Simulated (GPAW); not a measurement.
# The Na K excitation threshold of Na2S (Fm-3m) under uniform strain

For each volume the threshold was computed as E(hole) − E(ground) plus the lowest empty eigenvalue of the hole cell (GPAW, PBE, 12-atom cell, total energies on 3×3×3 k points, the eigenvalue on 3×3×3, hole spin-paired). The values are raw, 12 eV above the value with the free atom's term for the hole's spin taken off; only their change is used. The threshold is the spectrum's zero, where absorption may be weak, not the visible edge.

| volume | ln(V/V₀) | threshold (eV) |
| --- | --- | --- |
| V × 0.91 | -0.09431 | 1082.051 |
| V × 0.97 | -0.03046 | 1082.021 |
| V × 1 | +0.00000 | ? |
| V × 1.06 | +0.05827 | 1082.010 |

The database entry behind the starting cell differs from later determinations by our own check (about 0.15 % long), so it need not match the best structure at ambient conditions.

Q: Fit a straight line in ln(V/V₀), give its slope, and predict the threshold at V × 1.

The means of the given rows are x̄ = -0.02217 and Ē = 1082.027 eV. Σ(x − x̄)(E − Ē) = -0.003049 and Σ(x − x̄)² = 0.01174, so the slope is -0.26 eV, and the line passes the given rows within 0.008 eV. At x = +0.00000 it gives 1082.027 + (-0.26) × (+0.02217) = 1082.022 eV. The run gives 1082.013 eV, a miss of +0.009 eV over a total move of -0.041 eV. The rows bend away from the line, so the slope is only a mean over the range. It stands for the clamped-ion volume deformation potential of the lowest empty level of the hole cell on this mesh (the hole may pull it below the band edge) against the Na 1s level, with the hole's relaxation included: the threshold falls by 0.003 eV for 1 % of expansion. The charged cell's image error also scales with the cell's size and isn't taken out.

Measured cost of this study's runs, whether or not they are used above (GPAW, PBE, Na2S, cutoff 500 eV), all on 2 MPI ranks of Arm Neoverse V2, shared host:

| run | atoms | k-mesh | spectrum's k-mesh | empty bands | core hole | wall time |
| --- | --- | --- | --- | --- | --- | --- |
| SCF | 3 | 7×7×7 | – | – | – | 6.4 s |
| core-level spectrum | 12 | 3×3×3 | 3×3×3 | 169 | FCH | 2.4 min |
| core-level spectrum | 12 | 3×3×3 | 3×3×3 | 154 | FCH | 2 min |
| core-level spectrum | 12 | 3×3×3 | 3×3×3 | 164 | FCH | 2.2 min |
| core-level spectrum | 12 | 3×3×3 | 3×3×3 | 179 | FCH | 2.6 min |

[Hosts, paths, dates, database ids (printed as entryN), source tags and the programs' standing remarks are cut or masked in the printed files.]

[Lists of maxima count a maximum above −3 eV only where it reaches 4 % of the highest in the window and stands out from its surroundings by 2 % of it (1.5 % where it reaches 55 %); shoulders and weaker maxima are passed over, and of the rest the first, up to two pre-edge ones and the few strongest are named.]
